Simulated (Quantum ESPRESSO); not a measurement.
# Commensurate spirals of MnPt

Aim: the energy of flat spin spirals of MnPt that close within a few cells.

Method: PBE; plane waves with GBRV 1.5 PBE potentials, no spin-orbit coupling, flat spiral in a supercell, in Quantum ESPRESSO 7.5.

### Step 1. The starting structure

Symmetry: P4/mmm, No. 123, tetragonal system. Conventional cell: a = 2.830 Å, b = 2.830 Å, c = 3.660 Å, α = 90.00°, β = 90.00°, γ = 90.00°. Nearest to Mn lie 8 Pt at 2.71 Å and 4 Mn at 2.83 Å. Pt has 8 Mn at 2.71 Å and 4 Pt at 2.83 Å nearest. Farther neighbours are not listed.

Coordinates:

```cif
data_structure
_symmetry_space_group_name_H-M 'P4/mmm'
_symmetry_Int_Tables_number 123
_cell_length_a 2.8300
_cell_length_b 2.8300
_cell_length_c 3.6600
_cell_angle_alpha 90.000
_cell_angle_beta 90.000
_cell_angle_gamma 90.000
_cell_volume 29.31
loop_
_atom_site_label
_atom_site_type_symbol
_atom_site_symmetry_multiplicity
_atom_site_Wyckoff_symbol
_atom_site_fract_x
_atom_site_fract_y
_atom_site_fract_z
_atom_site_occupancy
Mn1 Mn 1 a 0.00000 0.00000 0.00000 1
Pt1 Pt 1 d 0.50000 0.50000 0.50000 1
```

The cell comes from the Crystallography Open Database.

### Step 2. Parallel moments, one cell

Input file pw.in:

```
&CONTROL
  calculation = 'scf'
  prefix = 'pwscf'
  outdir = './tmp'
  pseudo_dir = './pseudo'
  disk_io = 'nowf'
/
&SYSTEM
  ibrav = 0
  nat = 2
  ntyp = 2
  ecutwfc = 34
  ecutrho = 238
  nbnd = 46
  occupations = 'smearing'
  smearing = 'fd'
  degauss = 0.00734986
  noncolin = .true.
  starting_magnetization(1) = 0.2333
  angle1(1) = 90
  angle2(1) = 0
  starting_magnetization(2) = 0
/
&ELECTRONS
  conv_thr = 2d-08
  electron_maxstep = 150
  mixing_beta = 0.3
/
ATOMIC_SPECIES
Mn     54.9380 mn_pbe_v1.5.uspp.F.UPF
Pt    195.0840 pt_pbe_v1.4.uspp.F.UPF
CELL_PARAMETERS angstrom
   2.8300000000    0.0000000000    0.0000000000
   0.0000000000    2.8300000000    0.0000000000
   0.0000000000    0.0000000000    3.6600000000
ATOMIC_POSITIONS crystal
Mn      0.0000000000    0.0000000000    0.0000000000
Pt      0.5000000000    0.5000000000    0.5000000000
K_POINTS automatic
6 12 6 0 0 0
```

Command:

```
> OMP_NUM_THREADS=1 mpirun -n 4 pw.x -nk 4 -in pw.in > pw.out
```

Log:

```text
Program PWSCF v.7.5 starts

     Fixed quantization axis for GGA:     1.000000    0.000000    0.000000
     Message from routine setup:
     using ibrav=0 with symmetry is DISCOURAGED, use correct ibrav instead

     K-points division:     npool     =       4
     Subspace diagonalization in iterative solution of the eigenvalue problem:

     G-vector sticks info
     --------------------
     sticks:   dense  smooth     PW     G-vecs:    dense   smooth      PW
     Sum         545     305    101                12265     5265    1027

     Using Slab Decomposition

     bravais-lattice index     =            0
     lattice parameter (alat)  =       5.3479  a.u.
     unit-cell volume          =     197.8111 (a.u.)^3
     number of atoms/cell      =            2
     number of atomic types    =            2
     number of electrons       =        31.00
     number of Kohn-Sham states=           46
     kinetic-energy cutoff     =      34.0000  Ry
     charge density cutoff     =     238.0000  Ry
     scf convergence threshold =      2.0E-08
     mixing beta               =       0.3000
     number of iterations used =            8  plain     mixing
     Exchange-correlation=  SLA  PW   PBX  PBC
                           (   1   4   3   4   0   0   0)
     Noncollinear calculation without spin-orbit

     celldm(1)=   5.347925  celldm(2)=   0.000000  celldm(3)=   0.000000
     celldm(4)=   0.000000  celldm(5)=   0.000000  celldm(6)=   0.000000

     crystal axes: (cart. coord. in units of alat)
               a(1) = (   1.000000   0.000000   0.000000 )
               a(2) = (   0.000000   1.000000   0.000000 )
               a(3) = (   0.000000   0.000000   1.293286 )

     reciprocal axes: (cart. coord. in units 2 pi/alat)
               b(1) = (  1.000000  0.000000  0.000000 )
               b(2) = (  0.000000  1.000000  0.000000 )
               b(3) = (  0.000000  0.000000  0.773224 )

     PseudoPot. # 1 for Mn read from file:
     mn_pbe_v1.5.uspp.F.UPF
     Pseudo is Ultrasoft + core correction, Zval = 15.0
     Generated by new atomic code, or converted to UPF format
     Using radial grid of  859 points,  6 beta functions with:
                l(1) =   0
                l(2) =   0
                l(3) =   1
                l(4) =   1
                l(5) =   2
                l(6) =   2
     Q(r) pseudized with  8 coefficients,  rinner =    0.950   0.950   0.950
                                                       0.950   0.950

     PseudoPot. # 2 for Pt read from file:
     pt_pbe_v1.4.uspp.F.UPF
     Pseudo is Ultrasoft + core correction, Zval = 16.0
     Generated by new atomic code, or converted to UPF format
     Using radial grid of  985 points,  6 beta functions with:
                l(1) =   0
                l(2) =   0
                l(3) =   1
                l(4) =   1
                l(5) =   2
                l(6) =   2
     Q(r) pseudized with  8 coefficients,  rinner =    1.300   1.300   1.300
                                                       1.300   1.300

     atomic species   valence    mass     pseudopotential
     Mn               15.00    54.93800     Mn( 1.00)
     Pt               16.00   195.08400     Pt( 1.00)

      8 Sym. Ops., with inversion, found

   Cartesian axes

     site n.     atom                  positions (alat units)
         1        Mn     tau(   1) = (   0.0000000   0.0000000   0.0000000  )
         2        Pt     tau(   2) = (   0.5000000   0.5000000   0.6466431  )

     number of k points=   160  Fermi-Dirac smearing, width (Ry)=  0.0073

     Number of k-points >= 100: set verbosity='high' to print them.

     Dense  grid:    12265 G-vectors     FFT dimensions: (  27,  27,  36)

     Smooth grid:     5265 G-vectors     FFT dimensions: (  20,  20,  25)

     Check: negative core charge=   -0.000022
     Generating pointlists ...
     new r_m :   0.3953 (alat units)  2.1138 (a.u.) for type    1
     new r_m :   0.3953 (alat units)  2.1138 (a.u.) for type    2

     Initial potential from superposition of free atoms

     starting charge      29.9999, renormalised to      31.0000

     negative rho (up, down):  1.924E-01 0.000E+00

 ==============================================================================
     atom number    1 relative position :    0.0000   0.0000   0.0000
     charge :    13.824383  (integrated on a sphere of radius 0.395)
     magnetization :          3.176085    0.000000    0.000000
     magnetization/charge:    0.229745    0.000000    0.000000
     polar coord.: r, theta, phi [deg] :     3.176085   90.000000    0.000000

 ==============================================================================

 ==============================================================================
     atom number    2 relative position :    0.5000   0.5000   0.6466
     charge :    14.552568  (integrated on a sphere of radius 0.395)
     magnetization :          0.061313    0.000000    0.000000
     magnetization/charge:    0.004213    0.000000    0.000000
     polar coord.: r, theta, phi [deg] :     0.061313   90.000000    0.000000

 ==============================================================================
     Starting wfcs are   50 randomized atomic wfcs

     Self-consistent Calculation

     iteration #  1     ecut=    34.00 Ry     beta= 0.30
     Davidson diagonalization with overlap
     ethr =  1.00E-02,  avg # of iterations =  3.9

     negative rho (up, down):  1.816E-01 0.000E+00

     total energy              =    -421.60805197 Ry
     estimated scf accuracy    <       2.32407009 Ry

     total magnetization       =     2.48    -0.00    -0.00 Bohr mag/cell
     absolute magnetization    =     2.67 Bohr mag/cell

     iteration #  2     ecut=    34.00 Ry     beta= 0.30
     Davidson diagonalization with overlap
     ethr =  7.50E-03,  avg # of iterations =  2.0

     negative rho (up, down):  1.809E-01 0.000E+00

     total energy              =    -421.70726275 Ry
     estimated scf accuracy    <       0.94234854 Ry

     total magnetization       =     3.24    -0.00     0.00 Bohr mag/cell
     absolute magnetization    =     3.27 Bohr mag/cell

     iteration #  3     ecut=    34.00 Ry     beta= 0.30
     Davidson diagonalization with overlap
     ethr =  3.04E-03,  avg # of iterations =  2.1

     negative rho (up, down):  1.783E-01 0.000E+00

     total energy              =    -421.82083873 Ry
     estimated scf accuracy    <       1.14233716 Ry

     total magnetization       =     2.92    -0.00    -0.00 Bohr mag/cell
     absolute magnetization    =     3.00 Bohr mag/cell

     [... further iterations left out ...]

     iteration # 10     ecut=    34.00 Ry     beta= 0.30
     Davidson diagonalization with overlap
     ethr =  7.46E-08,  avg # of iterations =  1.9

     negative rho (up, down):  1.753E-01 0.000E+00

     total energy              =    -421.94968863 Ry
     estimated scf accuracy    <       0.00000873 Ry

     total magnetization       =     4.19    -0.00     0.00 Bohr mag/cell
     absolute magnetization    =     4.28 Bohr mag/cell

     iteration # 11     ecut=    34.00 Ry     beta= 0.30
     Davidson diagonalization with overlap
     ethr =  2.82E-08,  avg # of iterations =  1.8

     negative rho (up, down):  1.754E-01 0.000E+00

     total energy              =    -421.94969013 Ry
     estimated scf accuracy    <       0.00000080 Ry

     total magnetization       =     4.19    -0.00    -0.00 Bohr mag/cell
     absolute magnetization    =     4.28 Bohr mag/cell

     iteration # 12     ecut=    34.00 Ry     beta= 0.30
     Davidson diagonalization with overlap
     ethr =  2.58E-09,  avg # of iterations =  2.1

     negative rho (up, down):  1.754E-01 0.000E+00

     total energy              =    -421.94969070 Ry
     estimated scf accuracy    <       0.00000011 Ry

     total magnetization       =     4.19    -0.00     0.00 Bohr mag/cell
     absolute magnetization    =     4.29 Bohr mag/cell

     iteration # 13     ecut=    34.00 Ry     beta= 0.30
     Davidson diagonalization with overlap
     ethr =  3.47E-10,  avg # of iterations =  2.2

     negative rho (up, down):  1.754E-01 0.000E+00

 ==============================================================================
     atom number    1 relative position :    0.0000   0.0000   0.0000
     charge :    13.611829  (integrated on a sphere of radius 0.395)
     magnetization :          3.730643    0.000000    0.000000
     magnetization/charge:    0.274074    0.000000    0.000000
     polar coord.: r, theta, phi [deg] :     3.730643   90.000000    0.000000

 ==============================================================================

 ==============================================================================
     atom number    2 relative position :    0.5000   0.5000   0.6466
     charge :    13.892424  (integrated on a sphere of radius 0.395)
     magnetization :          0.375768   -0.000000   -0.000000
     magnetization/charge:    0.027048   -0.000000   -0.000000
     polar coord.: r, theta, phi [deg] :     0.375768   90.000000   -0.000000

 ==============================================================================

     End of self-consistent calculation

     Number of k-points >= 100: set verbosity='high' to print the bands.

     the Fermi energy is    18.9678 ev

!    total energy              =    -421.94969088 Ry
     estimated scf accuracy    <          4.3E-09 Ry
     smearing contrib. (-TS)   =      -0.00338180 Ry
     internal energy E=F+TS    =    -421.94630908 Ry

     The total energy is F=E-TS. E is the sum of the following terms:
     one-electron contribution =    -119.05987269 Ry
     hartree contribution      =      80.99003478 Ry
     xc contribution           =     -83.63700182 Ry
     ewald contribution        =    -300.23946935 Ry

     total magnetization       =     4.19     0.00     0.00 Bohr mag/cell
     absolute magnetization    =     4.29 Bohr mag/cell

     convergence has been achieved in  13 iterations

=------------------------------------------------------------------------------=
   JOB DONE.
=------------------------------------------------------------------------------=
```

The job ended after 56 s (4 MPI ranks of Arm Neoverse N1, shared host; peak memory 0.42 GiB; 3.8 min of CPU time).

Spin moment in the atom's sphere by atom:

| atom | x (μB) | y (μB) | z (μB) | size |
| --- | --- | --- | --- | --- |
| Mn1 | 3.73 | 0.00 | 0.00 | 3.73 |
| Pt2 | 0.38 | 0.00 | 0.00 | 0.38 |

This step gave:

- smearing term TS: 0.04601 eV
- magnetization: 4.188, 0, 0 μB
- absolute magnetization: 4.285 μB
- final state: ferromagnetic

### Step 3. One turn in 2 cells along the input cell's b

Neighbouring cells are turned by 180° in the xy plane; the cell holds 4 atoms.

Input file pw.in:

```
&CONTROL
  calculation = 'scf'
  prefix = 'pwscf'
  outdir = './tmp'
  pseudo_dir = './pseudo'
  disk_io = 'nowf'
/
&SYSTEM
  ibrav = 0
  nat = 4
  ntyp = 4
  ecutwfc = 34
  ecutrho = 238
  nbnd = 82
  occupations = 'smearing'
  smearing = 'fd'
  degauss = 0.00734986
  noncolin = .true.
  starting_magnetization(1) = 0.2333
  angle1(1) = 90
  angle2(1) = 0
  starting_magnetization(2) = 0.2333
  angle1(2) = 90
  angle2(2) = 180
  starting_magnetization(3) = 0
  starting_magnetization(4) = 0
/
&ELECTRONS
  conv_thr = 4d-08
  electron_maxstep = 150
  mixing_beta = 0.3
/
ATOMIC_SPECIES
Mn1    54.9380 mn_pbe_v1.5.uspp.F.UPF
Mn2    54.9380 mn_pbe_v1.5.uspp.F.UPF
Pt1   195.0840 pt_pbe_v1.4.uspp.F.UPF
Pt2   195.0840 pt_pbe_v1.4.uspp.F.UPF
CELL_PARAMETERS angstrom
   2.8300000000    0.0000000000    0.0000000000
   0.0000000000    5.6600000000    0.0000000000
   0.0000000000    0.0000000000    3.6600000000
ATOMIC_POSITIONS crystal
Mn1     0.0000000000    0.0000000000    0.0000000000
Mn2     0.0000000000    0.5000000000    0.0000000000
Pt1     0.5000000000    0.2500000000    0.5000000000
Pt2     0.5000000000    0.7500000000    0.5000000000
K_POINTS automatic
6 6 6 0 0 0
```

Log:

```text
     [... lines left out ...]
Program PWSCF v.7.5 starts
     [... lines left out ...]
     number of atoms/cell      =            4
     [... lines left out ...]
     number of electrons       =        62.00
     number of Kohn-Sham states=           82
     kinetic-energy cutoff     =      34.0000  Ry
     charge density cutoff     =     238.0000  Ry
     scf convergence threshold =      4.0E-08
     [... lines left out ...]
     Noncollinear calculation without spin-orbit
     [... lines left out ...]
      4 Sym. Ops. (no inversion) found
     [... lines left out ...]
     number of k points=    96  Fermi-Dirac smearing, width (Ry)=  0.0073
     [... lines left out ...]
     iteration # 14     ecut=    34.00 Ry     beta= 0.30
     [... lines left out ...]
     atom number    1 relative position :    0.0000   0.0000   0.0000
     [... lines left out ...]
     magnetization :          3.709528    0.000000    0.000000
     [... lines left out ...]
     atom number    2 relative position :    0.0000   1.0000   0.0000
     [... lines left out ...]
     magnetization :         -3.709536   -0.000000   -0.000000
     [... lines left out ...]
     atom number    3 relative position :    0.5000   0.5000   0.6466
     [... lines left out ...]
     magnetization :          0.000002   -0.000000    0.000000
     [... lines left out ...]
     atom number    4 relative position :    0.5000   1.5000   0.6466
     [... lines left out ...]
     magnetization :          0.000002   -0.000000   -0.000000
     [... lines left out ...]
     the Fermi energy is    18.9945 ev
!    total energy              =    -843.93266301 Ry
     estimated scf accuracy    <          8.3E-09 Ry
     smearing contrib. (-TS)   =      -0.00303202 Ry
     [... lines left out ...]
     total magnetization       =    -0.00    -0.00     0.00 Bohr mag/cell
     absolute magnetization    =     7.98 Bohr mag/cell
     convergence has been achieved in  14 iterations
```

The job ended after 3.1 min (4 MPI ranks; peak memory 0.71 GiB; 12 min of CPU time).

Spin moment in the atom's sphere by atom:

| atom | x (μB) | y (μB) | z (μB) | size |
| --- | --- | --- | --- | --- |
| Mn1 | 3.71 | 0.00 | 0.00 | 3.71 |
| Mn2 | -3.71 | 0.00 | 0.00 | 3.71 |
| Pt3 | 0.00 | 0.00 | 0.00 | 0.00 |
| Pt4 | 0.00 | 0.00 | 0.00 | 0.00 |

Read from the output:

- smearing term TS: 0.04125 eV
- magnetization: 0, 0, 0 μB
- absolute magnetization: 7.984 μB
- final state: antiferromagnetic

### Step 4. One turn in 3 cells along the input cell's b

Neighbouring cells are turned by 120° in the xy plane; the cell holds 6 atoms.

Input file pw.in:

```
&CONTROL
  calculation = 'scf'
  prefix = 'pwscf'
  outdir = './tmp'
  pseudo_dir = './pseudo'
  disk_io = 'nowf'
/
&SYSTEM
  ibrav = 0
  nat = 6
  ntyp = 6
  ecutwfc = 34
  ecutrho = 238
  nbnd = 118
  occupations = 'smearing'
  smearing = 'fd'
  degauss = 0.00734986
  noncolin = .true.
  starting_magnetization(1) = 0.2333
  angle1(1) = 90
  angle2(1) = 0
  starting_magnetization(2) = 0.2333
  angle1(2) = 90
  angle2(2) = 120
  starting_magnetization(3) = 0.2333
  angle1(3) = 90
  angle2(3) = -120
  starting_magnetization(4) = 0
  starting_magnetization(5) = 0
  starting_magnetization(6) = 0
/
&ELECTRONS
  conv_thr = 6d-08
  electron_maxstep = 150
  mixing_beta = 0.3
/
ATOMIC_SPECIES
Mn1    54.9380 mn_pbe_v1.5.uspp.F.UPF
Mn2    54.9380 mn_pbe_v1.5.uspp.F.UPF
Mn3    54.9380 mn_pbe_v1.5.uspp.F.UPF
Pt1   195.0840 pt_pbe_v1.4.uspp.F.UPF
Pt2   195.0840 pt_pbe_v1.4.uspp.F.UPF
Pt3   195.0840 pt_pbe_v1.4.uspp.F.UPF
CELL_PARAMETERS angstrom
   2.8300000000    0.0000000000    0.0000000000
   0.0000000000    8.4900000000    0.0000000000
   0.0000000000    0.0000000000    3.6600000000
ATOMIC_POSITIONS crystal
Mn1     0.0000000000    0.0000000000    0.0000000000
Mn2     0.0000000000    0.3333333333    0.0000000000
Mn3     0.0000000000    0.6666666667    0.0000000000
Pt1     0.5000000000    0.1666666667    0.5000000000
Pt2     0.5000000000    0.5000000000    0.5000000000
Pt3     0.5000000000    0.8333333333    0.5000000000
K_POINTS automatic
6 4 6 0 0 0
```

Log:

```text
     [... lines left out ...]
Program PWSCF v.7.5 starts
     [... lines left out ...]
     number of atoms/cell      =            6
     [... lines left out ...]
     number of electrons       =        93.00
     number of Kohn-Sham states=          118
     kinetic-energy cutoff     =      34.0000  Ry
     charge density cutoff     =     238.0000  Ry
     scf convergence threshold =      6.0E-08
     [... lines left out ...]
     Noncollinear calculation without spin-orbit
     [... lines left out ...]
      2 Sym. Ops. (no inversion) found
     [... lines left out ...]
     number of k points=    84  Fermi-Dirac smearing, width (Ry)=  0.0073
     [... lines left out ...]
     iteration # 16     ecut=    34.00 Ry     beta= 0.30
     [... lines left out ...]
     atom number    1 relative position :    0.0000   0.0000   0.0000
     [... lines left out ...]
     magnetization :          3.715992   -0.000037   -0.000000
     [... lines left out ...]
     atom number    2 relative position :    0.0000   1.0000   0.0000
     [... lines left out ...]
     magnetization :         -1.857624    3.218668   -0.000000
     [... lines left out ...]
     atom number    3 relative position :    0.0000   2.0000   0.0000
     [... lines left out ...]
     magnetization :         -1.857592   -3.218704    0.000000
     [... lines left out ...]
     atom number    4 relative position :    0.5000   0.5000   0.6466
     [... lines left out ...]
     magnetization :          0.067032    0.114825   -0.000000
     [... lines left out ...]
     atom number    5 relative position :    0.5000   1.5000   0.6466
     [... lines left out ...]
     magnetization :         -0.132919    0.000014    0.000000
     [... lines left out ...]
     atom number    6 relative position :    0.5000   2.5000   0.6466
     [... lines left out ...]
     magnetization :          0.067037   -0.114808    0.000000
     [... lines left out ...]
     the Fermi energy is    19.0084 ev
!    total energy              =   -1265.88468089 Ry
     estimated scf accuracy    <       0.00000002 Ry
     smearing contrib. (-TS)   =      -0.00642681 Ry
     [... lines left out ...]
     total magnetization       =     0.00    -0.00     0.00 Bohr mag/cell
     absolute magnetization    =    12.24 Bohr mag/cell
     convergence has been achieved in  16 iterations
```

It took 8.3 min on 4 MPI ranks; peak memory 1.2 GiB; 33 min of CPU time.

Spin moment in the atom's sphere by atom:

| atom | x (μB) | y (μB) | z (μB) | size |
| --- | --- | --- | --- | --- |
| Mn1 | 3.72 | 0.00 | 0.00 | 3.72 |
| Mn2 | -1.86 | 3.22 | 0.00 | 3.72 |
| Mn3 | -1.86 | -3.22 | 0.00 | 3.72 |
| Pt4 | 0.07 | 0.11 | 0.00 | 0.13 |
| Pt5 | -0.13 | 0.00 | 0.00 | 0.13 |
| Pt6 | 0.07 | -0.11 | 0.00 | 0.13 |

Read from the output:

```
smearing term TS       : 0.08744 eV
magnetization          : 0.001, 0, 0 μB
absolute magnetization : 12.24 μB
final state            : non-collinear
```

(Continued in part 2 of 2.)

[Logs and program files are shortened in this print: banners, set-up blocks, solver, clock and traceback lines can be left out without a mark of their own.]

[Logs are printed without paths, hosts, clocks, repeated set-up lines and the standing remarks that a program may print on its own settings, such as how far it seeks lower states.]

[Hosts, paths, dates, database ids (printed as entryN), source tags and the programs' standing remarks are cut or masked in the printed files.]

[Where a cell is said to come from a database of computed structures, the database is the Materials Project.]
